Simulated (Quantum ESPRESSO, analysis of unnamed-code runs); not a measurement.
Computed results, one entry a study.

**Vibrations at H_i in Na2WO4 (Fd-3m) from displaced atoms (Quantum ESPRESSO)**

The cell holds 57 atoms: 16 Na, 8 W, 32 O and 1 H. Its edges and angles: a = 9.115 Å, b = 9.115 Å, c = 9.115 Å, α = 90.0°, β = 90.0°, γ = 90.0°. It derives from Na2WO4. Nearest the centre at fractional (0.322, 0.322, 0.322): O53 at 1.06 Å, H57 at 1.69 Å, Na1 at 1.96 Å, Na5 at 2.01 Å, Na9 at 2.13 Å, O41 at 2.72 Å, O49 at 2.77 Å, O45 at 2.82 Å. The cell carries charge +1.

- method: Quantum ESPRESSO plane-wave DFT, PBEsol, GBRV 1.5 PBEsol potentials; relaxation of all atoms of a defect supercell at fixed charge in a uniform background (and 2 further levels or steps)
- program: Quantum ESPRESSO 7.5 and analysis of the unnamed code runs 0.2.0
- settings of one run: cutoff 612.256 eV, 232 bands, valence O: 6.0, W: 14.0, H: 1.0, Na: 9.0 e, potential kinds O: us, W: us, H: us, Na: us
- cost: 25 runs, 47 min in all on 8 MPI ranks of Arm Neoverse V1, shared host (the runs of this entry)
- notes: The cell carries charge +1 in a uniform background. The program’s warnings: negative rho. Limits: harmonic modes at zero temperature, one cell at the zone centre, and PBEsol’s own bond lengths, which move frequencies by a few per cent; hydrogen in a bridge or a short hydrogen bond is strongly anharmonic, and modes on the outer displaced atoms depend on the cut.
- atoms displaced: 4
- highest modes: 2025, 1338, 1018, 731 cm⁻¹
- highest mode lies on: H57, share 0.91

The highest mode lies at 2025 cm⁻¹, with a share of 0.91 on H57. In the relaxed cell the nearest neighbours of H57 are O53 at 1.08 Å, O31 at 1.46 Å and Na9 at 2.17 Å.

[Hosts, paths, dates, database ids (printed as entryN), source tags and the programs' standing remarks are cut or masked in the printed files.]
